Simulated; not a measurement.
**Ce (Fm-3m): phonons against volume**

Aim: how the vibrations of Ce shift with volume, and the expansion that follows.

Program: an electronic-structure code. Level of theory: DFT PBE, scalar-relativistic, plane waves, PAW. Results are calculated unless marked as measured.

**1. Starting point**

The structure is cubic, space group Fm-3m (No. 225). The conventional cell has a = 5.161 Å, b = 5.161 Å, c = 5.161 Å, α = 90.00°, β = 90.00°, γ = 90.00°. Ce has 12 Ce at 3.65 Å nearest.

Structure file:

```cif
data_structure
_symmetry_space_group_name_H-M 'P 1'
_symmetry_Int_Tables_number 1
_cell_length_a 3.6495
_cell_length_b 3.6495
_cell_length_c 3.6495
_cell_angle_alpha 60.000
_cell_angle_beta 60.000
_cell_angle_gamma 60.000
_cell_volume 34.37
loop_
_atom_site_label
_atom_site_type_symbol
_atom_site_fract_x
_atom_site_fract_y
_atom_site_fract_z
_atom_site_occupancy
Ce1 Ce 0.00000 0.00000 0.00000 1
```

**2. A first coarse run**

Before spending time, one coarse run tells the gap and the pressure of the starting cell.

input.yaml

```yaml
crystal:
  lattice:
    - [0.0, 2.5806, 2.5806]
    - [2.5806, 0.0, 2.5806]
    - [2.5806, 2.5806, 0.0]
  atoms:
    - { symbol: Ce, position: [0.0, 0.0, 0.0] }
kpoints:
  mp_grid: { grid: [6, 6, 6] }
hamiltonian:
  xc: pbe
scf:
  occupations: { method: gaussian, width: 0.1 }
output:
  forces: true
  stress: true
  eigenvalues: true
```

Run with:

```console
$ dft run input.yaml --threads 4 --pin off --max-ram 8192MiB --backend cpu --events-out ev --progress --plain --runs-dir out
```

Numbers of over 12 decimals in the logs are rounded to 6 here.

Log:

```text
band count auto-derived: 16 (N_el = 12.0; filled up to band 6; 10 by the electrons, moments and atoms)
Engine: dft, aarch64-unknown-linux-gnu
Pseudopotentials: kind: paw
Pseudopotential: Ce, paw, valence charge 12, recommended cutoff 420 eV (normal), Ce.paw
Functional definition: PBE
  parameter kappa = 0.804
  parameter beta = 0.066725
  exchange = pbe_x(kappa = kappa, mu = beta*pi^2/3)
  correlation = pbe_c(beta = beta)
Crystal: 1 atoms, lattice volume = 34.371 Å³
Basis set: ecut = 420 eV, 645 PW (Γ), exchange–correlation on 50×50×50 points (8 copies of the dense FFT grid, shifted against one another)
Bands: 16, of which v1, the nominal top of the filled ones, is band 6 counted from 1 (5 counted from 0)
Symmetry: 48 space group operations
Space group: Fm-3m (ITA 225), of the structure as read, at distance tolerance 3.3e-5 Å
k-points: 16 of 216
Non-local potential: Ce, projectors of the file, l = 0: 3, l = 1: 2, l = 2: 2, l = 3: 3
PAW form: soft (Blöchl's): semilocal exchange-correlation on the pseudo side does not see the compensation charge
PAW one-centre angular grid: Ce, 590 points (default); XC on 64 Gauss nodes
Initial density: superposition of atomic densities (neutral atoms: chi_scale 0, normalization atom), corrected by the library's trained network
Initial wavefunctions: pseudopotential atomic-orbital guess
Functional: x = pbe(κ = 0.804, μ = 0.219515), c = pbe(β = 0.066725)
SCF iter   1: F=—  HF=-6575.440497 eV  |F-HF|=—  |Δ(HF+E_count)|=         —  Δρ=9.64e-3  dr2=2.03e-2  ethr=1.77e-3  ⟨swp⟩=5.2  Hψ=1358  notcnv=0
preconditioner: auto → none  [metal: Δε(μ)=0.040 eV  Ē_g=12.111 eV  σ=0.100 eV  W_gap=0.22  n_scr=8 (ndim 8)  ℏωp=20.0 eV  f_vac=0.004  D(μ)=3.12/eV (n_scr^D=50)  sad-step TF]
SCF iter   2: F=—  HF=-6575.445791 eV  |F-HF|=—  |Δ(HF+E_count)|=   5.29e-3  Δρ=5.06e-3  dr2=5.27e-3  ethr=1.69e-4  ⟨swp⟩=1.0  Hψ=384  notcnv=0
SCF iter   3: F=—  HF=-6575.448444 eV  |F-HF|=—  |Δ(HF+E_count)|=   2.65e-3  Δρ=2.74e-4  dr2=1.52e-5  ethr=4.39e-5  ⟨swp⟩=2.1  Hψ=306  notcnv=0
SCF iter   4: F=—  HF=-6575.448438 eV  |F-HF|=—  |Δ(HF+E_count)|=   5.76e-6  Δρ=5.26e-5  dr2=3.10e-7  ethr=1.26e-7  ⟨swp⟩=2.2  Hψ=308  notcnv=0
iter 5 did not close the SCF: its close was put off for the readings that it lacked (scf_convergence_deferred on its scf_iter line)
SCF iter   5: F=-6575.448439 eV  HF=-6575.448439 eV  |F-HF|=8.00e-11  |Δ(HF+E_count)|=   4.68e-7  Δρ=2.69e-6  dr2=1.07e-9  ethr=2.58e-9  ⟨swp⟩=2.4  Hψ=334  notcnv=0
SCF iter   6: F=-6575.448439 eV  HF=-6575.448439 eV  |F-HF|=3.64e-12  |Δ(HF+E_count)|=   1.10e-9  Δρ=3.44e-7  dr2=1.85e-11  ethr=8.91e-12  ⟨swp⟩=5.9  Hψ=972  notcnv=0
SCF 1 converged in 6 iterations: F = -6575.448439 eV  dr2 = 1.85e-11
  greatest PAW one-centre occupation: 0.980 electrons in one spin orbital (limit 2), on the Ce atom at site 0 (counted from 0), in its partial waves of l = 0
SCF converged after 6 iterations
Free energy (F): -6575.448439 eV
Harris-Foulkes:  -6575.448439 eV  (|F-HF|=3.64e-12)
Internal energy: -6575.431629 eV  (E = F + TS)
E sigma→0 (E₀):  -6575.440034 eV
Entropy (-TS):   -0.016810 eV (-16.810 meV/atom)
Fermi energy:    12.157778 eV
--- Per-component energies (eV) ---
  E_band       = -29.747888
  E_kinetic    = 368.278459
  E_local      = -416.428500  (includes V_loc(G=0)·N_el)
  E_nonlocal   = -40.521302
  E_hartree    = 134.739261
  E_xc         = -221.712691
  E_vxc        = -245.830866  (∫ρ·V_xc dr)
  E_paw        = -5478.786319  (= ΣΔE_a)
  E_vpaw       = 35.275858  (= ΣTr[D̂ρ^β])
  E_aug_tail   = 0.000000  (compensation charges beyond the density's cutoff)
  E_ewald      = -921.000536
  E_smearing   = -0.016810  (= −TS)
  E_closure    = 0.000000  (closes the sum)
  Σ components = -6575.448439   (vs F -6575.448439, Δ=0.00e0)
--- Forces (eV/Å), atoms counted from 1 ---
  atom   1  Ce     0.00000000     0.00000000    -0.00000000
  max |Σ_I F_I| component: 8.22e-32 eV/Å
--- Stress (GPa, compression-positive) ---
       -6.418394       0.000000       0.000000
        0.000000      -6.418394      -0.000000
        0.000000       0.000000      -6.418394
  P = ⅓ Tr σ = -6.4184 GPa (-64.184 kbar)
--- Band table (eV; the first three rows and the last of 16) ---
  k-point 0: bands = [... 2 lower, -4.5218, -4.5218, 8.9307, 12.1108, 12.4411, 12.4411, 12.4411, 12.9211, ... 6 higher]
  k-point 1: bands = [... 2 lower, -4.5684, -4.5684, 9.7072, 12.0113, 12.3846, 12.4779, 12.4779, 12.7311, ... 6 higher]
  k-point 2: bands = [... 2 lower, -4.6593, -4.6593, 10.5207, 12.2322, 12.4130, 12.5260, 12.5260, 12.6607, ... 6 higher]
  k-point 15: bands = [... 2 lower, -5.2485, -5.0528, 10.9872, 11.6588, 12.4555, 12.4672, 12.5853, 12.6145, ... 6 higher]
```

Run time: 0.26 s. Hardware: 4 threads of Arm Neoverse V2, shared host; peak memory 0.28 GiB; 0.63 s of CPU time.

This run has no spin polarisation, although Ce can carry a moment.

This step gave:

```yaml
pressure: -6.418 GPa
volume_per_atom: 34.37 Å³
gap_on_the_k_mesh: 0 eV
```

The start is under -6.4 GPa at this level and looks like a metal on this mesh.

**3. Relaxation**

The vibrations must be taken about the equilibrium of this functional, not about the starting cell, so the structure is relaxed.

input.yaml, the sections that differ from step 2:

```yaml
kpoints:
  mp_grid: { grid: [14, 14, 14] }
output:
  forces: true
  stress: true
  eigenvalues: true
  write_density: true
  write_potential: true
  elf: true
  volumetric_format: npy
relax:
  adjacent_minimum: "off"
  f_tol: 0.005
  max_steps: 80
  cell: { stress_tol: 0.05 }
# crystal, hamiltonian, scf: as in step 2
```

Log:

```text
[...]
Crystal: 1 atoms, lattice volume = 34.371 Å³
Basis set: ecut = 420 eV, 645 PW (Γ), exchange–correlation on 50×50×50 points (8 copies of the dense FFT grid, shifted against one another)
Bands: 16, of which v1, the nominal top of the filled ones, is band 6 counted from 1 (5 counted from 0)
Symmetry: 48 space group operations
[...]
k-points: 104 of 2744
[...]
SCF iter   1: F=—  HF=-6575.406971 eV  |F-HF|=—  |Δ(HF+E_count)|=         —  Δρ=9.27e-3  dr2=1.73e-2  ethr=1.77e-3  ⟨swp⟩=5.5  Hψ=8919  notcnv=0
[...]
SCF iter   6: F=-6575.416035 eV  HF=-6575.416035 eV  |F-HF|=8.03e-10  |Δ(HF+E_count)|=  1.17e-10  Δρ=1.70e-6  dr2=9.25e-10  ethr=6.48e-11  ⟨swp⟩=9.8  Hψ=8372  notcnv=0
SCF 1 converged in 6 iterations: F = -6575.416035 eV  dr2 = 9.25e-10
[...]
relax step   1: F+E_penalty+E_count = -6575.41603521 eV  Δ(F+E_penalty+E_count) = +0.000e0 eV  max|allowed force component| = 0.000e0 eV/Å  Δτ_max = 0.0000 Å  P = -6.072 GPa  Ω = 34.371 Å³  (6 SCF iters, dr2 threshold 1.00e-7 eV, accepted)
Crystal: 1 atoms, lattice volume = 29.647 Å³
Basis set: ecut = 420 eV, 561 PW (Γ), exchange–correlation on 50×50×50 points (8 copies of the dense FFT grid, shifted against one another)
[...]
SCF iter   1: F=—  HF=-6575.627389 eV  |F-HF|=—  |Δ(HF+E_count)|=         —  Δρ=4.17e-2  dr2=5.18e-1  ethr=3.10e-3  ⟨swp⟩=4.4  Hψ=8547  notcnv=0
[...]
SCF iter   7: F=-6575.560416 eV  HF=-6575.560416 eV  |F-HF|=1.88e-8  |Δ(HF+E_count)|=   3.23e-7  Δρ=8.45e-6  dr2=2.07e-8  ethr=8.33e-10  ⟨swp⟩=11.9  Hψ=10585  notcnv=0
SCF 2 converged in 7 iterations: F = -6575.560416 eV  dr2 = 2.07e-8
relax step   2: F+E_penalty+E_count = -6575.56041556 eV  Δ(F+E_penalty+E_count) = -1.444e-1 eV  max|allowed force component| = 0.000e0 eV/Å  Δτ_max = 0.0000 Å  P = -3.372 GPa  Ω = 29.647 Å³  energy of the carried Pulay correction = +1.644e-4 eV  (7 SCF iters, dr2 threshold 1.00e-7 eV, accepted)
Crystal: 1 atoms, lattice volume = 25.324 Å³
Basis set: ecut = 420 eV, 531 PW (Γ), exchange–correlation on 50×50×50 points (8 copies of the dense FFT grid, shifted against one another)
SCF iter   1: F=—  HF=-6575.653166 eV  |F-HF|=—  |Δ(HF+E_count)|=         —  Δρ=3.94e-2  dr2=4.02e-1  ethr=3.10e-3  ⟨swp⟩=4.5  Hψ=8647  notcnv=0
[...]
SCF iter   7: F=-6575.590802 eV  HF=-6575.590802 eV  |F-HF|=1.39e-10  |Δ(HF+E_count)|=   6.66e-9  Δρ=1.73e-6  dr2=1.05e-10  ethr=8.33e-10  ⟨swp⟩=12.3  Hψ=10220  notcnv=0
SCF 3 converged in 7 iterations: F = -6575.590802 eV  dr2 = 1.05e-10
relax step   3: F+E_penalty+E_count = -6575.59080158 eV  Δ(F+E_penalty+E_count) = -3.039e-2 eV  max|allowed force component| = 0.000e0 eV/Å  Δτ_max = 0.0000 Å  P = +1.812 GPa  Ω = 25.324 Å³  energy of the carried Pulay correction = +3.378e-4 eV  (7 SCF iters, dr2 threshold 1.00e-7 eV, accepted)
[...]
relax step   4: F+E_penalty+E_count = -6575.59677395 eV  Δ(F+E_penalty+E_count) = -5.972e-3 eV  max|allowed force component| = 0.000e0 eV/Å  Δτ_max = 0.0000 Å  P = -0.290 GPa  Ω = 26.684 Å³  energy of the carried Pulay correction = +2.806e-4 eV  (6 SCF iters, dr2 threshold 1.00e-7 eV, accepted)
[...]
relax step   5: F+E_penalty+E_count = -6575.59697465 eV  Δ(F+E_penalty+E_count) = -2.007e-4 eV  max|allowed force component| = 0.000e0 eV/Å  Δτ_max = 0.0000 Å  P = -0.022 GPa  Ω = 26.487 Å³  energy of the carried Pulay correction = +2.887e-4 eV  (6 SCF iters, accepted)
Basis set: ecut = 420 eV, 531 PW (Γ), exchange–correlation on 48×48×48 points (8 copies of the dense FFT grid, shifted against one another)
[...]
SCF iter   6: F=-6575.596762 eV  HF=-6575.596762 eV  |F-HF|=3.64e-12  |Δ(HF+E_count)|=  9.09e-13  Δρ=2.83e-8  dr2=1.88e-13  ethr=1.00e-12  ⟨swp⟩=4.4  Hψ=5734  notcnv=0
SCF 6 converged in 6 iterations: F = -6575.596762 eV  dr2 = 1.88e-13
relax step   6: F+E_penalty+E_count = -6575.59676169 eV  Δ(F+E_penalty+E_count) = +2.130e-4 eV  max|allowed force component| = 0.000e0 eV/Å  Δτ_max = 0.0000 Å  P = -0.025 GPa  Ω = 26.487 Å³  stress off target by 2.52e-2 GPa  SCF on the basis re-selected at this cell (its energy is not comparable with the rows above)  (6 SCF iters)
basis re-selected at this cell: Δ(F+E_penalty+E_count) = +2.130e-4 eV, ΔP = -0.003 GPa vs the last step (what re-selecting the basis moved, of the pressure what is left beyond the Pulay correction that the steps carried, after the strain that the cell walked since its last selection, with what the two solves' SCF thresholds leave and, on support functions, any second-order correction that the steps lacked; it is no measure of the basis error at this ecutwfc). The dense FFT grid was sized anew with the basis: this SCF ran on 24×24×24 points, the steps before it on 25×25×25, so part of this shift can come from that change (see relax.cell in the input reference). [rest of the remark cut]
SCF converged after 6 iterations
Free energy (F): -6575.596762 eV
[...]
Internal energy: -6575.583046 eV  (E = F + TS)
E sigma→0 (E₀):  -6575.589904 eV
Entropy (-TS):   -0.013715 eV (-13.715 meV/atom)
Fermi energy:    16.367268 eV
[...]
--- Stress (GPa, compression-positive) ---
       -0.025212      -0.000000      -0.000000
       -0.000000      -0.025212      -0.000000
       -0.000000      -0.000000      -0.025212
  P = ⅓ Tr σ = -0.0252 GPa (-0.252 kbar)
--- Band table (eV; the first three rows and the last of 104) ---
  k-point 0: bands = [... 2 lower, 0.4334, 0.4334, 13.4895, 16.1609, 16.7527, 16.7527, 16.7527, 17.5115, ... 6 higher]
  k-point 1: bands = [... 2 lower, 0.4146, 0.4146, 13.7201, 16.0977, 16.7324, 16.7611, 16.7611, 17.3760, ... 6 higher]
  k-point 2: bands = [... 2 lower, 0.3624, 0.3624, 14.2777, 15.9993, 16.6742, 16.7869, 16.7869, 17.1924, ... 6 higher]
  k-point 103: bands = [... 2 lower, -1.2940, -0.6898, 15.0501, 16.0699, 16.6321, 16.6404, 17.0442, 17.0616, ... 6 higher]
--- Relaxed structure (5 steps of the walk, 5 accepted, 1 SCFs on fresh bases) ---
  F+E_penalty+E_count = -6575.59676169 eV   max|allowed force component| = 0.000e0 eV/Å   (the final SCF, on the basis selected at the relaxed cell)
  cell:  # Å, volume = 26.4874 Å³
    - [0, 2.365935, 2.365935]
    - [2.365935, 0.0, 2.365935]
    - [2.365935, 2.365935, 0]
  atoms:
    - { symbol: Ce, position: [0.0, 0.0, 0.0] }
```

It took 4.1 s on 4 threads; peak memory 0.38 GiB; 14 s of CPU time.

The steps of the relaxation:

```
step  energy less that of the first step (eV)  largest force component (eV/Å)  pressure (GPa)  volume (Å³)
   1                                   0.0000                          0.0000           -6.07        34.37
   2                                  -0.1444                          0.0000           -3.37        29.65
   3                                  -0.1748                          0.0000            1.81        25.32
   4                                  -0.1807                          0.0000           -0.29        26.68
   5                                  -0.1809                          0.0000           -0.02        26.49
  6*                                  -0.1807                          0.0000           -0.03        26.49
```

Relaxation steps marked * repeat the geometry before them on a plane-wave basis chosen anew for their cell, so energy and pressure can jump there.

```
conventional cell, symmetrised  before  after   change
                         a (Å)   5.161  4.732   -8.3 %
                         b (Å)   5.161  4.732   -8.3 %
                         c (Å)   5.161  4.732   -8.3 %
              volume (Å³/atom)   34.37  26.49  -22.9 %
```

The relaxed structure:

```cif
data_structure
_symmetry_space_group_name_H-M 'P 1'
_symmetry_Int_Tables_number 1
_cell_length_a 3.3459
_cell_length_b 3.3459
_cell_length_c 3.3459
_cell_angle_alpha 60.000
_cell_angle_beta 60.000
_cell_angle_gamma 60.000
_cell_volume 26.49
loop_
_atom_site_label
_atom_site_type_symbol
_atom_site_fract_x
_atom_site_fract_y
_atom_site_fract_z
_atom_site_occupancy
Ce1 Ce 0.00000 0.00000 0.00000 1
```

This step gave:

- pressure: -0.02521 GPa
- volume per atom: 26.49 Å³

ELF in the ac plane of the conventional cell at fractional y = 0.000, with atoms of Ce within 0.2 Å of it. It is the smooth field of the valence electrons, not physical close to the nuclei.

Ten even steps from '_' (0.10) to '@' (0.85), each cell a mean:
```
::%%@@++..--++**==..::%%@@++
@@@@##::..::----::....++@@@@
%%##--____........____..++%%
--::______::++++==..____..::
::..____--##@@@@@@++..__....
==--..::##@@%%##@@@@==..::==
**==::--%%@@::__##@@++..--**
**==..::%%@@++::%%@@++..--++
--::....++@@@@@@@@##::..::--
....____..++%%%%##--____....
++==..____..::--::______::++
@@@@++..__....::..____--##@@
##@@@@==..::====--..::##@@%%
__##@@++..--****==::--%%@@::
```
Columns run along a (4.7 Å), rows up along c (4.7 Å), edges of the conventional cell, whose origin can differ from the input's. Atoms in or near the plane, at fractional coordinates: Ce at (0.00, 0.00), Ce at (0.50, 0.50).

Valence density in the ac plane of the conventional cell at fractional y = 0.000, with atoms of Ce within 0.2 Å of it. It is the smooth field of the valence electrons, not physical close to the nuclei.

Ten even steps from '0' (-2.9 e/Å³) to '9' (2.3 e/Å³), each cell a mean:
```
49865555556796
99765555555689
77655555555667
66555666665556
55556789866555
55567998986555
55567940896555
55567964986555
55556899976555
55556677765555
66655566655566
98665555555678
89865555556799
08965555556794
```
Columns run along a (4.7 Å), rows up along c (4.7 Å), edges of the conventional cell, whose origin can differ from the input's. Atoms in or near the plane, at fractional coordinates: Ce at (0.00, 0.00), Ce at (0.50, 0.50).

Electrostatic potential energy in the ac plane of the conventional cell at fractional y = 0.000, with atoms of Ce within 0.2 Å of it. With pseudopotentials it is smooth inside the atoms' cores, unlike the true potential.

Ten even steps from '0' (-50 eV) to '9' (19 eV), each cell a mean:
```
01479999998620
23689999999742
56899999999876
88999877889998
99998644578999
99986310258999
99985200047999
99986200147999
99997422368999
99998765689999
78899988899987
45789999999864
02589999998631
00479999998520
```
Columns run along a (4.7 Å; values clipped at the 3rd and 97th percentile), rows up along c (4.7 Å), edges of the conventional cell, whose origin can differ from the input's. Atoms in or near the plane, at fractional coordinates: Ce at (0.00, 0.00), Ce at (0.50, 0.50).

The relaxation ends with a pressure of -0.03 GPa.

(Part 1 of 4 ends here.)

[Logs are printed without paths, hosts, clocks, repeated set-up lines and the standing remarks that a program may print on its own settings, such as how far it seeks lower states.]

[Hosts, paths, dates, database ids (printed as entryN), source tags and the programs' standing remarks are cut or masked in the printed files.]

[A step with changed settings may run another functional than the one named; its input shows which.]

[Pressures of single members of a volume series are the stress at the run's cutoff; with an incomplete basis they can lie off −dE/dV of the same runs, and they are not shown converged.]
